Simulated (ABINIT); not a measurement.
Related calculations, starting from Be3N2 (R3m).

It takes space group R3m (No. 160, trigonal). Conventional cell: a = 2.840 Å, b = 2.840 Å, c = 14.599 Å, α = 90.00°, β = 90.00°, γ = 120.00°. Be has 3 N at 1.65 Å nearest. Be has 4 N at 1.66 to 1.84 Å nearest. Nearest to Be lie 4 N at 1.68 to 1.78 Å. N has 5 Be at 1.65 to 1.68 Å nearest. N has 6 Be at 1.78 to 1.84 Å nearest. Farther neighbours and most contacts between anions are not listed.

```xyz
5
Lattice="1.4198 0.8197 4.8662 -1.4198 0.8197 4.8662 0.0000 -1.6394 4.8662" Properties=species:S:1:pos:R:3 pbc="T T T"
Be    0.0000    0.0000   12.5403
Be    0.0000    0.0000    4.6379
Be    0.0000    0.0000    1.2965
N     0.0000    0.0000    2.9805
N     0.0000    0.0000   10.3422
```

The cell and positions are those that the Materials Project relaxed with its own functionals (PBE, PBE+U or r2SCAN), kept fixed.

One G0W0 run on LDA (4×4×4 mesh, 83 bands, screening to 130.6 eV, Godby-Needs plasmon pole) corrected all points of the mesh. The rows give the highest filled level at some of them and its correction, each set counted from its own valence top. Program: ABINIT 10.8.3.

```csv
k point,LDA level (eV),correction (eV)
"(0.500, 0.000, 0.000)",-2.098,-0.232
"(-0.250, 0.500, 0.250)",-1.572,-0.119
"(0.500, 0.250, 0.250)",-1.199,-0.127
"(0.250, 0.250, 0.250)",-0.154,-0.022
```

**Question.** Fit the values against the LDA level by a straight line and predict the withheld point, (0.500, 0.500, 0.250) (LDA level = -0.7656). How good is the prediction?

Least squares: the means are x = -1.256 and y = -0.125 eV; Σ(x − x̄)(y − ȳ) = 0.2018 and Σ(x − x̄)² = 2.026, so the slope is 0.09959.

correction: 0.000 +0.0996 x eV, with an r.m.s. residual of 0.023 eV. It predicts -0.076 eV; the run gave -0.056 eV, a miss of +0.020 eV, 10 % of the range of the series. The form holds roughly.

A rigid shift has slope zero. Here the highest filled band is stretched by 10.0 %, and over these points the correction spans 0.21 eV.

Limits: not at the basis limit.

Wall times in the study that this comes from, which may hold more runs than are used here (ABINIT, LDA, Be3N2, 5 atoms, cutoff 38 Ha), all on 8 MPI ranks of Arm Neoverse V1, shared host:

| run | k-mesh | bands | screening cutoff | frequencies | wall time |
| --- | --- | --- | --- | --- | --- |
| SCF | 8×8×8 | – | – | – | 32 s |
| states at fixed density | 4×4×4 | 91 | – | – | 38 s |
| screening | 4×4×4 | 83 | 4.8 Ha | plasmon pole | 39 s |
| G0W0 self-energy | 4×4×4 | 83 | 4.8 Ha | plasmon pole | 76 s |

Each time is that of one step. Some steps read the files of earlier runs, which need not all be listed here.

[Paths, hosts, dates, memory and timing lines, banners, echoed tables and standing remarks are left out of the program output.]

[Logs are printed without paths, hosts, clocks, repeated set-up lines and the standing remarks that a program may print on its own settings, such as how far it seeks lower states.]

[Runs of the session that timed out or met a known fault of the program may be left out.]

[Hosts, paths, dates, database ids (printed as entryN), source tags and the programs' standing remarks are cut or masked in the printed files.]

[G0W0 gaps are taken among the corrected bands and points alone; a level outside them can change the order at an edge.]

[Where the unnamed code stands beside ABINIT at settings called matched, ABINIT's density can come from a denser mesh and the files from another edition; pairs whose starting gaps differed by over 0.03 eV were left out, so agreement reads better than it is.]
